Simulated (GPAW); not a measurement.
# TlCl (Pm-3m): G0W0 on several meshes in GPAW

Wanted: mesh dependence and cost of G0W0 for TlCl (Pm-3m).

Calculated with GPAW 26.7.0; LDA and many-body steps on it, plane waves.

This is a report of a sequence of runs, with most program output left out.

The database entry behind the starting cell differs from later determinations by our own check (0.1 to 0.3 % short, probably kX units), so it need not match the best structure at ambient conditions.

## (1) The structure

The structure is cubic, space group Pm-3m (No. 221). Conventional cell: a = 3.834 Å, b = 3.834 Å, c = 3.834 Å, α = 90.00°, β = 90.00°, γ = 90.00°. Tl has 8 Cl at 3.32 Å nearest. Nearest to Cl lie 8 Tl at 3.32 Å. Farther neighbours and most contacts between anions are not listed.

As a file:

```xyz
2
Lattice="3.8340 0.0000 0.0000 0.0000 3.8340 0.0000 0.0000 0.0000 3.8340" Properties=species:S:1:pos:R:3 pbc="T T T"
Tl    0.0000    0.0000    0.0000
Cl    1.9170    1.9170    1.9170
```

The cell and positions come from the Crystallography Open Database and are kept as given unless a step says otherwise. Spin-orbit coupling is left out unless a step names it.

## (2) Empty states on the mesh, 4×4×4 mesh, 371 bands

This step: GPAW 26.7.0; DFT, LDA, plane waves, PAW.

The sums over transitions need many empty states on a uniform mesh; this step solves for them.

run.py

```python
import json
import numpy as np
from gpaw.mpi import world
from gpaw import GPAW

calc = GPAW('gs.gpw').fixed_density(kpts={'size': (4, 4, 4), 'gamma': True},
    parallel={'domain': 1, 'band': 1},
    txt='nscf.txt')
calc.diagonalize_full_hamiltonian(nbands=371)
calc.write('full.gpw', mode='all')
res = {}
kpts = calc.get_ibz_k_points()
res['kpts'] = kpts
res['eigenvalues'] = [calc.get_eigenvalues(kpt=k) for k in range(len(kpts))]
res['n_electrons'] = calc.get_number_of_electrons()

if world.rank == 0:
    with open('result.json', 'w') as f:
        json.dump(res, f, default=lambda x: x.tolist())
```

Started as:

```console
$ mpirun -n 4 gpaw python run.py
```

The job ended after 9.3 s (4 MPI ranks of Intel Xeon 6975P-C (Granite Rapids), shared host; peak memory 1.1 GiB).

This step gave:

```yaml
gap: 1.821 eV
k_of_the_valence_top: 0.5, 0, 0
k_of_the_conduction_bottom: 0.5, 0, 0
least_direct_gap: 1.821 eV
k_points_computed: 10
lowest_point_of_the_top_converged_band_above_the_valence_top: 190.2944 eV
```

On this mesh the gap is 1.821 eV.

## (3) 4×4×4

Now the one-shot GW correction: screening in the RPA, then the self-energy of the levels asked for.

This step: G0W0 on LDA, plane waves, PAW.

run.py

```python
import json
import numpy as np
from gpaw.mpi import world
from gpaw.response.g0w0 import G0W0

gw = G0W0('full.gpw',
    filename='gw',
    kpts=[0, 4],
    bands=(8, 12),
    ecut=60,
    nbands=59,
    integrate_gamma='WS',
    ppa=True)
gw.calculate()
res = {mode: {k: v for k, v in r.items() if k != 'sigma_eskwn'}
       for mode, r in gw.all_results.items()}

if world.rank == 0:
    with open('result.json', 'w') as f:
        json.dump(res, f, default=lambda x: x.tolist())
```

Started as:

```console
$ mpirun -n 4 gpaw python run.py
```

Elapsed: 14 s, on 4 MPI ranks; peak memory 1.1 GiB.

Numbers from this step:

```yaml
g0w0_gap_on_the_points_computed: 2.811 eV
least_direct_g0w0_gap_on_the_computed_points: 2.811 eV
z_at_the_valence_top: 0.7943
z_at_the_conduction_bottom: 0.8293
starting_gap_on_the_mesh: 1.821 eV
k_of_the_valence_top: 0.5, 0, 0
k_of_the_conduction_bottom: 0.5, 0, 0
```

The gap on the mesh goes from 1.82 eV to 2.81 eV, a correction of +0.99 eV.

## (4) Empty states on the mesh, 6×6×6 mesh, 69 bands

This step: DFT, LDA, plane waves, PAW.

run.py

```python
import json
import numpy as np
from gpaw.mpi import world
from gpaw import GPAW

calc = GPAW('gs.gpw').fixed_density(kpts={'size': (6, 6, 6), 'gamma': True},
    nbands=80,
    convergence={'bands': 69},
    txt='nscf.txt')
calc.write('full.gpw', mode='all')
res = {}
kpts = calc.get_ibz_k_points()
res['kpts'] = kpts
res['eigenvalues'] = [calc.get_eigenvalues(kpt=k) for k in range(len(kpts))]
res['n_electrons'] = calc.get_number_of_electrons()

if world.rank == 0:
    with open('result.json', 'w') as f:
        json.dump(res, f, default=lambda x: x.tolist())
```

Started as:

```console
$ mpirun -n 4 gpaw python run.py
```

The job ended after 16 s (4 MPI ranks; peak memory 0.7 GiB; 62 s of CPU time).

This step gave:

```yaml
gap: 1.821 eV
k_of_the_valence_top: 0.5, 0, 0
k_of_the_conduction_bottom: 0.5, 0, 0
least_direct_gap: 1.821 eV
k_points_computed: 20
lowest_point_of_the_top_converged_band_above_the_valence_top: 52.3385 eV
```

On this mesh the gap is 1.821 eV.

## (5) 6×6×6

This step: G0W0 on LDA, plane waves, PAW.

run.py

```python
import json
import numpy as np
from gpaw.mpi import world
from gpaw.response.g0w0 import G0W0

gw = G0W0('full.gpw',
    filename='gw',
    kpts=[0, 10],
    bands=(8, 12),
    ecut=60,
    nbands=59,
    integrate_gamma='WS',
    ppa=True)
gw.calculate()
res = {mode: {k: v for k, v in r.items() if k != 'sigma_eskwn'}
       for mode, r in gw.all_results.items()}

if world.rank == 0:
    with open('result.json', 'w') as f:
        json.dump(res, f, default=lambda x: x.tolist())
```

Started as:

```console
$ mpirun -n 4 gpaw python run.py
```

It took 42 s on 4 MPI ranks; peak memory 1.4 GiB.

This step gave:

- G0W0 gap on the points computed: 2.829 eV
- least direct G0W0 gap on the computed points: 2.829 eV
- Z at the valence top: 0.7953
- Z at the conduction bottom: 0.8318
- starting gap on the mesh: 1.821 eV
- k of the valence top: 0.5, 0, 0
- k of the conduction bottom: 0.5, 0, 0

Against G0W0 in GPAW (4×4×4 mesh, 59 bands, screening to 60 eV, Godby-Needs plasmon pole), the gap moves by +0.019 eV.

## (6) The runs together

Times are wall times on 4 MPI ranks of Intel Xeon 6975P-C (Granite Rapids), shared host, good to a factor of about two.

| run | mesh | bands | screening cutoff (eV) | DFT gap (eV) | gap on the mesh (eV) | direct (eV) | time |
| --- | --- | --- | --- | --- | --- | --- | --- |
| 4×4×4 | 4×4×4 | 59 | 60 | 1.821 | 2.811 | 2.811 | 14 s |
| 6×6×6 | 6×6×6 | 59 | 60 | 1.821 | 2.829 | 2.829 | 42 s |

## (7) Outcome

```yaml
4x4x4: 2.811 eV
6x6x6: 2.829 eV
known_limits: not at the basis limit; no spin-orbit coupling; coarse k mesh
```

6×6×6: +0.019 eV against 4×4×4. Bands and cutoff are finite, so the gap is not at the basis limit. The miss can reach some tenths of an eV and take either sign; the mesh is an error of its own. These stock PAW sets were not made for GW. In the G0W0 runs levels were corrected at 2 k points alone, so a gap called «on the mesh» is the least over those, and an edge elsewhere would be missed. The 4×4×4 mesh is coarse for this cell, which bears on the long-range parts of exchange and screening. Where an edge is built on 6p states of lead, bismuth or thallium, scalar-relativistic gaps usually stand too wide, by a few tenths to over one eV. The many-body steps are scalar-relativistic: spin-orbit coupling is not in them.

[Paths, hosts, dates, memory and timing lines, banners, echoed tables and standing remarks are left out of the program output.]

[Logs are printed without paths, hosts, clocks, repeated set-up lines and the standing remarks that a program may print on its own settings, such as how far it seeks lower states.]

[Runs of the session that timed out or met a known fault of the program may be left out.]

[Hosts, paths, dates, database ids (printed as entryN), source tags and the programs' standing remarks are cut or masked in the printed files.]
